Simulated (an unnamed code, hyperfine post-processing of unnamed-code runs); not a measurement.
# 31P NMR of paramagnetic VPO4

Aim: the shifts that the unpaired electrons of V give to the NMR lines of 31P and 17O in VPO4 at 320 K.

Calculated with the unnamed code; DFT, PBEsol+U, plane-wave PAW, default files (PAW set soft_2), collinear spin, scalar-relativistic.

## (1) The structure

The structure is orthorhombic, space group Cmcm (No. 63). The conventional cell has a = 5.232 Å, b = 7.774 Å, c = 6.285 Å, α = 90.00°, β = 90.00°, γ = 90.00°. Nearest to V lie 6 O at 1.93 to 2.08 Å. Nearest to P lie 4 O at 1.52 to 1.57 Å. Nearest to O lie 1 P at 1.57 Å and 2 V at 2.08 Å. Nearest to O lie 1 P at 1.52 Å and 1 V at 1.93 Å. Farther neighbours and most contacts between anions are not listed.

The cell is an entry of the Crystallography Open Database; it need not be the form that is stable at ambient conditions. The atoms were relaxed beforehand at this level of theory at fixed cell, with all moments parallel.

## (2) Saturated spin state

The hyperfine field is read from the state with all V moments parallel, which stands for the saturated paramagnet. A Hubbard U holds the open shell closer to the ion than the plain functional does, which changes how much spin reaches the ligands.

Contents of input.yaml:

```yaml
crystal:
  lattice:
    - [2.6158, -3.8869, 0.0]
    - [2.6158, 3.8869, 0.0]
    - [0.0, 0.0, 6.2847]
  atoms:
    - { symbol: V, position: [0.0, 0.0, 0.5], spin: 2.0 }
    - { symbol: V, position: [0.0, 0.0, 0.0], spin: 2.0 }
    - { symbol: P, position: [0.3514407402, 0.6485592598, 0.75] }
    - { symbol: P, position: [0.6485592598, 0.3514407402, 0.25] }
    - { symbol: O, position: [0.2868302328, 0.223605352, 0.25] }
    - { symbol: O, position: [0.7131697672, 0.776394648, 0.75] }
    - { symbol: O, position: [0.223605352, 0.2868302328, 0.75] }
    - { symbol: O, position: [0.776394648, 0.7131697672, 0.25] }
    - { symbol: O, position: [0.7544979453, 0.2455020547, 0.4540387609] }
    - { symbol: O, position: [0.2455020547, 0.7544979453, 0.9540387609] }
    - { symbol: O, position: [0.2455020547, 0.7544979453, 0.5459612391] }
    - { symbol: O, position: [0.7544979453, 0.2455020547, 0.0459612391] }
magnetization:
  spin_polarized: true
kpoints:
  mp_grid: { grid: [5, 5, 4] }
scf:
  lower_state_search: "off"
  occupations: { method: fermi_dirac, width: 0.02 }
hamiltonian:
  xc: pbesol
  hubbard: [{ species: V, l: d, u_eff: 3.25 }]
output:
  efg:
    contact_densities: true
    quadrupole_moments_barn: { V: -0.052, O: -0.02558 }
  forces: false
  write_density: true
  write_potential: true
  elf: true
  volumetric_format: npy
```

Run with:

```bash
$ dft run input.yaml --threads 4 --pin off --max-ram 8192MiB --backend cpu --events-out ev --progress --plain --runs-dir out
```

Numbers of over 12 decimals in the logs are rounded to 6 here.

The program printed:

```text
[a pick of lines, long numbers rounded; other set-up, energy and force rows are left out]
Functional definition: PBEsol
Crystal: 12 atoms, lattice volume = 127.798 Å³
Basis set: ecut = 420 eV, 2473 PW (Γ)
Symmetry: 8 space group operations
Magnetic group: BNS 63.457 (UNI 555), of the structure as read, at distance tolerance 5.0e-5 Å
k-points: 27 of 100
Functional: x = pbesol(κ = 0.804, μ = 0.123457), c = pbesol(β = 0.046)
SCF iter   1: F=—  HF=-11744.561154 eV  |F-HF|=—  |Δ(HF+E_count)|=         —  Δρ=9.00e-2 (↑9.00e-2 ↓5.44e-2)  dr2=3.65e1  dr2_m=1.12e0  M=4.000 μB ∫|m|=6.056 μB  β_m=1.00  ethr=3.10e-3  ⟨swp⟩=7.1  Hψ=13072  notcnv=0  defer=10
preconditioner: auto → Resta (q_TF=auto, 2.544 Å⁻¹)  ε∞=5.6  [insulator: Δε(μ)=0.052 eV  Ē_g=12.636 eV  σ=0.020 eV  W_gap=0.56  n_scr=32 (ndim 8)  ℏωp=27.1 eV  f_vac=0.014  D(μ)=1.42/eV (n_scr^D=2)  ε∞_Penn≈5.6]
SCF iter   2: F=—  HF=-11740.314942 eV  |F-HF|=—  |Δ(HF+E_count)|=    4.25e0  Δρ=4.24e-2 (↑4.24e-2 ↓3.22e-2)  dr2=6.45e0  dr2_m=2.40e-1  M=4.000 μB ∫|m|=5.141 μB  β_m=0.30  ethr=3.10e-3  ⟨swp⟩=3.5  Hψ=6648  notcnv=0  defer=378
SCF iter   3: F=—  HF=-11739.851717 eV  |F-HF|=—  |Δ(HF+E_count)|=   4.63e-1  Δρ=2.80e-2 (↑2.80e-2 ↓1.96e-2)  dr2=1.90e0  dr2_m=1.90e-1  M=4.000 μB ∫|m|=4.996 μB  β_m=0.30  ethr=3.10e-3  ⟨swp⟩=2.5  Hψ=4922  notcnv=0  defer=378
SCF iter   4: F=—  HF=-11740.002740 eV  |F-HF|=—  |Δ(HF+E_count)|=   1.51e-1  Δρ=1.72e-2 (↑1.72e-2 ↓1.34e-2)  dr2=2.73e-1  dr2_m=1.44e-1  M=4.000 μB ∫|m|=4.817 μB  β_m=0.30  ethr=2.26e-3  ⟨swp⟩=2.9  Hψ=4794  notcnv=0  defer=379
SCF iter   5: F=—  HF=-11740.313068 eV  |F-HF|=—  |Δ(HF+E_count)|=   3.10e-1  Δρ=1.17e-2 (↑1.17e-2 ↓7.16e-3)  dr2=6.24e-2  dr2_m=9.83e-2  M=4.000 μB ∫|m|=4.679 μB  β_m=0.30  ethr=3.25e-4  ⟨swp⟩=3.6  Hψ=5277  notcnv=0  defer=381
SCF iter   6: F=—  HF=-11740.500617 eV  |F-HF|=—  |Δ(HF+E_count)|=   1.88e-1  Δρ=8.33e-3 (↑8.33e-3 ↓6.33e-3)  dr2=2.54e-2  dr2_m=5.91e-2  M=4.000 μB ∫|m|=4.607 μB  β_m=0.30  ethr=7.43e-5  ⟨swp⟩=2.8  Hψ=3832  notcnv=0  defer=389
SCF iter   7: F=—  HF=-11740.604937 eV  |F-HF|=—  |Δ(HF+E_count)|=   1.04e-1  Δρ=6.61e-3 (↑3.84e-3 ↓6.61e-3)  dr2=1.49e-2  dr2_m=3.08e-2  M=4.000 μB ∫|m|=4.575 μB  β_m=0.30  ethr=3.02e-5  ⟨swp⟩=3.7  Hψ=5810  notcnv=0  defer=388
SCF iter   8: F=—  HF=-11740.655979 eV  |F-HF|=—  |Δ(HF+E_count)|=   5.10e-2  Δρ=4.56e-3 (↑4.56e-3 ↓4.42e-3)  dr2=4.84e-4  dr2_m=2.34e-2  M=4.000 μB ∫|m|=4.511 μB  β_m=0.30  ethr=1.77e-5  ⟨swp⟩=3.3  Hψ=4365  notcnv=0  defer=388
SCF iter   9: F=—  HF=-11740.687569 eV  |F-HF|=—  |Δ(HF+E_count)|=   3.16e-2  Δρ=3.93e-3 (↑3.93e-3 ↓3.38e-3)  dr2=1.03e-3  dr2_m=1.55e-2  M=4.000 μB ∫|m|=4.469 μB  β_m=0.65  ethr=5.76e-7  ⟨swp⟩=2.6  Hψ=5256  notcnv=0  defer=384
SCF iter  10: F=—  HF=-11740.730022 eV  |F-HF|=—  |Δ(HF+E_count)|=   4.25e-2  Δρ=9.83e-4 (↑6.25e-4 ↓9.83e-4)  dr2=1.35e-3  dr2_m=2.69e-4  M=4.000 μB ∫|m|=4.335 μB  β_m=0.65  ethr=5.76e-7  ⟨swp⟩=3.8  Hψ=6855  notcnv=0  defer=384
SCF iter  11: F=—  HF=-11740.730158 eV  |F-HF|=—  |Δ(HF+E_count)|=   1.36e-4  Δρ=5.65e-4 (↑5.65e-4 ↓1.90e-4)  dr2=2.48e-4  dr2_m=1.49e-4  M=4.000 μB ∫|m|=4.325 μB  β_m=0.76  ethr=5.76e-7  ⟨swp⟩=2.4  Hψ=5756  notcnv=0  defer=383
SCF iter  12: F=—  HF=-11740.730292 eV  |F-HF|=—  |Δ(HF+E_count)|=   1.34e-4  Δρ=1.98e-4 (↑1.98e-4 ↓1.70e-4)  dr2=3.60e-5  dr2_m=3.00e-5  M=4.000 μB ∫|m|=4.319 μB  β_m=0.85  ethr=2.95e-7  ⟨swp⟩=2.5  Hψ=4804  notcnv=0  defer=383
SCF iter  13: F=—  HF=-11740.730330 eV  |F-HF|=—  |Δ(HF+E_count)|=   3.73e-5  Δρ=7.23e-5 (↑7.23e-5 ↓3.52e-5)  dr2=4.88e-6  dr2_m=2.09e-6  M=4.000 μB ∫|m|=4.315 μB  β_m=0.81  ethr=4.29e-8  ⟨swp⟩=2.1  Hψ=4936  notcnv=0  defer=383
SCF iter  14: F=—  HF=-11740.730333 eV  |F-HF|=—  |Δ(HF+E_count)|=   3.08e-6  Δρ=1.81e-5 (↑1.81e-5 ↓8.99e-6)  dr2=8.45e-7  dr2_m=6.07e-8  M=4.000 μB ∫|m|=4.313 μB  β_m=0.82  ethr=5.81e-9  ⟨swp⟩=2.2  Hψ=5000  notcnv=0  defer=383
SCF iter  15: F=-11740.730333 eV  HF=-11740.730333 eV  |F-HF|=5.97e-8  |Δ(HF+E_count)|=   5.58e-8  Δρ=5.97e-6 (↑5.97e-6 ↓4.86e-6)  dr2=9.81e-8  dr2_m=4.89e-9  M=4.000 μB ∫|m|=4.313 μB  ethr=1.19e-10  ⟨swp⟩=12.8  Hψ=15264  notcnv=0
SCF 1 converged in 15 iterations: F = -11740.730333 eV  dr2 = 9.81e-8
SCF converged after 15 iterations
Magnetization: 4.0000 μB (44.0000 up, 40.0000 down)
Absolute magnetization: 4.3176 μB (∫|ρ↑−ρ↓|, with the PAW one-centre terms)
Per-site moments (μB) at R_I (Å): [(1.521438, 0.796215), (1.521438, 0.796215), (0.00559228, 0.628650), (0.00559228, 0.628650), (-0.00903841, 0.647828), (-0.00903841, 0.647828), (-0.00903841, 0.647828), (-0.00903841, 0.647828), (-0.013157, 0.628650), (-0.013157, 0.628650), (-0.013157, 0.628650), (-0.013157, 0.628650)]
Free energy (F): -11740.730333 eV
Fermi energy:    8.501812 eV
--- PAW observables at the nuclei: V_zz in 10²¹ V/m², potentials from the cell's mean, atoms counted from 1 ---
  atom   1  V  V_zz =    +8.674102   η = 0.4781   by run symmetry: allowed   C_q = -10.9064 MHz
            electrostatic potential = -2688.213360 V   contact ρ = 65836.486440 e/Å³   contact ρ_s (e/Å³): all electrons -1.589356, valence +1.729389
  atom   2  V  V_zz =    +8.674102   η = 0.4781   by run symmetry: allowed   C_q = -10.9064 MHz
            electrostatic potential = -2688.213360 V   contact ρ = 65836.486440 e/Å³   contact ρ_s (e/Å³): all electrons -1.589356, valence +1.729389
  atom   3  P  V_zz =    -1.092269   η = 0.9170   by run symmetry: allowed
            electrostatic potential = -1491.233543 V   contact ρ = 15949.875506 e/Å³   contact ρ_s (e/Å³): all electrons +0.509573, valence +0.497951
  atom   4  P  V_zz =    -1.092269   η = 0.9170   by run symmetry: allowed
            electrostatic potential = -1491.233543 V   contact ρ = 15949.875506 e/Å³   contact ρ_s (e/Å³): all electrons +0.509573, valence +0.497951
  atom   5  O  V_zz =    +9.319345   η = 0.7532   by run symmetry: allowed   C_q = -5.7642 MHz
            electrostatic potential = -621.850739 V   contact ρ = 2141.812129 e/Å³   contact ρ_s (e/Å³): all electrons -0.170932, valence -0.182991
  atom   6  O  V_zz =    +9.319345   η = 0.7532   by run symmetry: allowed   C_q = -5.7642 MHz
            electrostatic potential = -621.850739 V   contact ρ = 2141.812129 e/Å³   contact ρ_s (e/Å³): all electrons -0.170932, valence -0.182991
  atom   7  O  V_zz =    +9.319345   η = 0.7532   by run symmetry: allowed   C_q = -5.7642 MHz
            electrostatic potential = -621.850739 V   contact ρ = 2141.812129 e/Å³   contact ρ_s (e/Å³): all electrons -0.170932, valence -0.182991
  atom   8  O  V_zz =    +9.319345   η = 0.7532   by run symmetry: allowed   C_q = -5.7642 MHz
            electrostatic potential = -621.850739 V   contact ρ = 2141.812129 e/Å³   contact ρ_s (e/Å³): all electrons -0.170932, valence -0.182991
  atom   9  O  V_zz =    +8.797003   η = 0.1816   by run symmetry: allowed   C_q = -5.4411 MHz
            electrostatic potential = -622.605700 V   contact ρ = 2142.860410 e/Å³   contact ρ_s (e/Å³): all electrons -0.045498, valence -0.072300
  atom  10  O  V_zz =    +8.797003   η = 0.1816   by run symmetry: allowed   C_q = -5.4411 MHz
            electrostatic potential = -622.605700 V   contact ρ = 2142.860410 e/Å³   contact ρ_s (e/Å³): all electrons -0.045498, valence -0.072300
  atom  11  O  V_zz =    +8.797003   η = 0.1816   by run symmetry: allowed   C_q = -5.4411 MHz
            electrostatic potential = -622.605700 V   contact ρ = 2142.860410 e/Å³   contact ρ_s (e/Å³): all electrons -0.045498, valence -0.072300
  atom  12  O  V_zz =    +8.797003   η = 0.1816   by run symmetry: allowed   C_q = -5.4411 MHz
            electrostatic potential = -622.605700 V   contact ρ = 2142.860410 e/Å³   contact ρ_s (e/Å³): all electrons -0.045498, valence -0.072300
--- Band table (eV; the first three rows and the last of 54) ---
  k-point 0 ↑: bands = ["-57.2157", "-57.2072", "-31.2819", "-31.2597", "-31.2522", "-31.2345", "-30.9968", "-30.8775", "-14.1032", "-13.5288", "-11.3931", "-11.3135", "-11.2714", "-11.0971", "-10.9590", "-10.7329", "-2.3629", "-1.2902", "0.4361", "0.6535", "0.7894", "1.0581", "1.4142", "1.5192", "2.3700", "2.6284", "2.7237", "3.3271", "3.4661", "3.5258", "3.5873", "4.3188", "4.8394", "4.9422", "5.1899", "5.2042", "5.4825", "5.9437", "6.3605", "6.5197", "6.5796", "6.6895", "7.3166", "7.4616", "9.5951", "9.7358", "10.6837", "11.3896", "11.5685", "11.7785", "12.9395", "14.9336", "15.6964", "16.4480", "16.4645", "16.9037"]
  k-point 1 ↑: bands = ["-57.2143", "-57.2083", "-31.2786", "-31.2630", "-31.2493", "-31.2369", "-30.9800", "-30.8956", "-14.0317", "-13.6298", "-11.3068", "-11.2983", "-11.2770", "-11.0934", "-10.9617", "-10.8019", "-2.2197", "-1.4652", "0.5558", "0.6717", "0.8744", "1.0996", "1.1960", "1.2985", "2.5391", "2.7059", "2.7530", "3.0850", "3.3653", "3.8276", "3.9951", "4.4295", "4.4682", "4.8501", "5.0642", "5.2937", "5.2953", "6.1146", "6.1549", "6.5764", "6.5800", "6.6472", "7.3198", "7.4443", "9.6139", "9.7128", "10.8664", "11.3558", "11.4641", "11.6970", "13.2925", "15.2053", "15.2823", "16.3864", "16.7547", "17.0514"]
  k-point 2 ↑: bands = ["-57.2111", "-57.2111", "-31.2708", "-31.2708", "-31.2429", "-31.2429", "-30.9384", "-30.9384", "-13.8447", "-13.8447", "-11.2913", "-11.2913", "-11.1327", "-11.1327", "-10.9325", "-10.9325", "-1.8577", "-1.8577", "0.8433", "0.8433", "0.8833", "0.8833", "1.0507", "1.0507", "2.7504", "2.7504", "2.8477", "2.8477", "3.7005", "3.7005", "4.3843", "4.3843", "4.4421", "4.4421", "5.0571", "5.0571", "5.6545", "5.6545", "6.4543", "6.4543", "6.5868", "6.5868", "7.3792", "7.3792", "9.6613", "9.6613", "11.3078", "11.3078", "11.3440", "11.3440", "14.2703", "14.2703", "15.8636", "15.8636", "17.2297", "17.2297"]
  k-point 26 ↓: bands = ["-55.2959", "-55.2959", "-29.6227", "-29.6227", "-29.5350", "-29.5350", "-28.6388", "-28.6388", "-13.6349", "-13.6349", "-11.3314", "-11.3314", "-11.3190", "-11.3190", "-11.0273", "-11.0273", "-1.4434", "-1.4434", "0.5865", "0.5865", "1.5131", "1.5131", "1.6440", "1.6440", "2.8708", "2.8708", "2.9017", "2.9017", "3.6423", "3.6423", "4.2473", "4.2473", "4.6617", "4.6617", "5.7345", "5.7345", "5.8254", "5.8254", "6.1286", "6.1286", "10.9010", "10.9010", "11.5884", "11.5884", "11.9047", "11.9047", "12.3959", "12.3959", "12.4746", "12.4746", "15.8015", "15.8015", "16.4386", "16.4386", "16.5523", "16.5523"]
Occupation matrices written to <dir>
```

The job ended after 13 s (4 threads of Arm Neoverse V1, shared host; peak memory 0.79 GiB; 50 s of CPU time).

The cell holds 4.00 μB on 2 V, so S = 1.00. The contact field is B = (2μ₀/3) μB ρ_s, 7.769 T for 1 e/Å³, and A_iso = γB/(2πS) sums over all ions. The valence part leaves out the polarisation of the shells that the files keep in the core (H has none; for Li and Na most or all inner electrons count as valence):

| site | atom | atoms in cell | links to V | field (T) | valence part (T) | A_iso (MHz) |
| --- | --- | --- | --- | --- | --- | --- |
| P | 3 | 2 | 6 V through links of 126 to 131° (6) | 3.96 | 3.87 | 68.3 |
| O(1) | 5 | 4 | bonded to 2 V at 2.08 Å | -1.33 | -1.42 | 7.67 |
| O(2) | 9 | 4 | bonded to 1 V at 1.93 Å | -0.353 | -0.562 | 2.04 |

Spin density in the bc plane of the conventional cell at fractional x = 0.000, with atoms of V and P and O within 0.2 Å of it.

Values in e/Å³, 9 rows by 16 columns, each cell a mean:
```
1.3 0.5 0.1 0.0 0.0 0.0 0.0 0.0 0.0 0.0 0.0 0.0 0.0 0.0 0.1 1.0
0.1 0.1 0.0 0.0 0.0 0.0 0.0 0.0 0.0 0.0 0.0 0.0 0.0 0.0 0.0 0.1
0.0 0.0 0.0 0.0 0.0 0.0 0.0 0.0 0.0 0.0 0.0 0.0 0.0 0.0 0.0 0.1
0.9 0.4 0.1 0.0 0.0 0.0 0.0 0.0 0.0 0.0 0.0 0.0 0.0 0.0 0.1 0.8
1.9 0.4 0.0 0.0 0.0 0.0 0.0 0.0 0.0 0.0 0.0 0.0 0.0 0.0 0.2 1.4
0.6 0.2 0.0 0.0 0.0 0.0 0.0 0.0 0.0 0.0 0.0 0.0 0.0 0.0 0.1 0.4
0.0 0.0 0.0 0.0 0.0 0.0 0.0 0.0 0.0 0.0 0.0 0.0 0.0 0.0 0.0 0.0
0.3 0.1 0.0 0.0 0.0 0.0 0.0 0.0 0.0 0.0 0.0 0.0 0.0 0.0 0.1 0.2
1.7 0.3 0.0 0.0 0.0 0.0 0.0 0.0 0.0 0.0 0.0 0.0 0.0 0.0 0.3 1.3
```
Columns run along b (7.8 Å), rows up along c (6.3 Å), edges of the conventional cell, whose origin can differ from the input's. Atoms in or near the plane, at fractional coordinates: V at (0.00, 0.50), V at (0.00, 0.00), P at (0.65, 0.75), P at (0.35, 0.25), O at (0.25, 0.45), O at (0.75, 0.95), O at (0.75, 0.55), O at (0.25, 0.05).

## (3) Spin flips

Above the ordering point the moments are not free: their couplings set the Weiss constant, which scales every shift. Reversing one ion measures these couplings, and shows at once how much of each shift that ion sends.

input.yaml: that of step 2 with these lines changed.

```diff
@@ -6,4 +6,4 @@
   atoms:
-    - { symbol: V, position: [0.0, 0.0, 0.5], spin: 2.0 }
-    - { symbol: V, position: [0.0, 0.0, 0.0], spin: 2.0 }
+    - { symbol: V, position: [0.0, 0.0, 0.5], spin: -1.5 }
+    - { symbol: V, position: [0.0, 0.0, 0.0], spin: 1.5 }
     - { symbol: P, position: [0.3514407402, 0.6485592598, 0.75] }
@@ -33,5 +33 @@
   forces: false
-  write_density: true
-  write_potential: true
-  elf: true
-  volumetric_format: npy
```

The program printed:

```text
[a pick of lines, long numbers rounded; other set-up, energy and force rows are left out]
[...]
atom   1  V  V_zz =    +8.543513   η = 0.4565   by run symmetry: allowed   C_q = -10.7422 MHz
[...]
atom   2  V  V_zz =    +8.543488   η = 0.4565   by run symmetry: allowed   C_q = -10.7422 MHz
[...]
atom   3  P  V_zz =    -1.059390   η = 0.9573   by run symmetry: allowed
[...]
atom   4  P  V_zz =    -1.059390   η = 0.9573   by run symmetry: allowed
[...]
atom   5  O  V_zz =    +9.297762   η = 0.7670   by run symmetry: allowed   C_q = -5.7509 MHz
[...]
atom   6  O  V_zz =    +9.297762   η = 0.7670   by run symmetry: allowed   C_q = -5.7509 MHz
[...]
atom   7  O  V_zz =    +9.297762   η = 0.7670   by run symmetry: allowed   C_q = -5.7509 MHz
[...]
atom   8  O  V_zz =    +9.297762   η = 0.7670   by run symmetry: allowed   C_q = -5.7509 MHz
[...]
atom   9  O  V_zz =    +8.805382   η = 0.1827   by run symmetry: allowed   C_q = -5.4463 MHz
[...]
atom  10  O  V_zz =    +8.805381   η = 0.1827   by run symmetry: allowed   C_q = -5.4463 MHz
[...]
atom  11  O  V_zz =    +8.805382   η = 0.1827   by run symmetry: allowed   C_q = -5.4463 MHz
[...]
atom  12  O  V_zz =    +8.805381   η = 0.1827   by run symmetry: allowed   C_q = -5.4463 MHz
[...]
Occupation matrices written to <dir>
```

Elapsed: 15 s, on 4 threads; peak memory 0.84 GiB.

The parallel state has -11740.7303 eV at zero smearing. Each flip reverses one ion with all its periodic images. It gives an energy and, by half the change of the contact field, the share of that set of ions in each shift at 320 K (ppm; atoms of one site can get unlike shares):

| atom reversed | energy (eV) | change (meV) | P | O(1) | O(2) |
| --- | --- | --- | --- | --- | --- |
| V1 | -11740.7687 | -38.4 | 5540 | -1860 | -1070 / 84 |

In mean-field theory Θ = ΔE (S + 1) / (6 S k_B): Θ = -148 K. Couplings between an ion and its own images are missing, but in this cell they lie beyond the nearest magnetic neighbours. Θ = 0 is used for the shifts.

## (4) The ladder of functionals

Spin transfer to the ligands hangs on how far the functional delocalises the open shell, so other levels show how much the fields depend on it.

Contact fields (T) with all moments parallel; times on 4 threads of Arm Neoverse V1, shared host.

| level | moment (μB) | time | P | O(1) | O(2) |
| --- | --- | --- | --- | --- | --- |
| PBEsol +U V 3.25 eV | 4.00 | 13 s | 3.96 | -1.33 | -0.353 |
| PBEsol +U V 2 eV | 4.00 | 11 s | 4.46 | -1.18 | -0.234 |
| LDA +U V 2 eV | 4.00 | 11 s | 4.43 | -1.40 | -0.351 |

## (5) Shifts at temperature

The shift is δ = B · g μB (S + 1) / (3 k_B (T − Θ)) with g = 2; at 320 K and Θ = 0 K one tesla gives 2799 ppm. The anisotropy is a sum over point dipoles on the V ions, scaled alike; on atoms bound to V, spin in their own p shell adds an anisotropy that this leaves out.

| site | nucleus | δ_iso (ppm) | with the calculated Θ | reduced anisotropy (ppm) | asymmetry |
| --- | --- | --- | --- | --- | --- |
| P | 31P | 11100 | 7570 | -193 | 0.50 |
| O(1) | 17O | -3720 | -2540 | -1070 | 0.38 |
| O(2) | 17O | -989 | -676 | 1350 | 0.06 |

The reduced anisotropy is δ_zz − δ_iso, with zz the principal value farthest from δ_iso. The Weiss constant adds its own doubt: exchange couplings from semilocal functionals with a U can miss even their sign, and a Θ lower by 100 K would lower every shift by 24 %.

[end of part 1 of 2]

[Logs are printed without paths, hosts, clocks, repeated set-up lines and the standing remarks that a program may print on its own settings, such as how far it seeks lower states.]

[Hosts, paths, dates, database ids (printed as entryN), source tags and the programs' standing remarks are cut or masked in the printed files.]
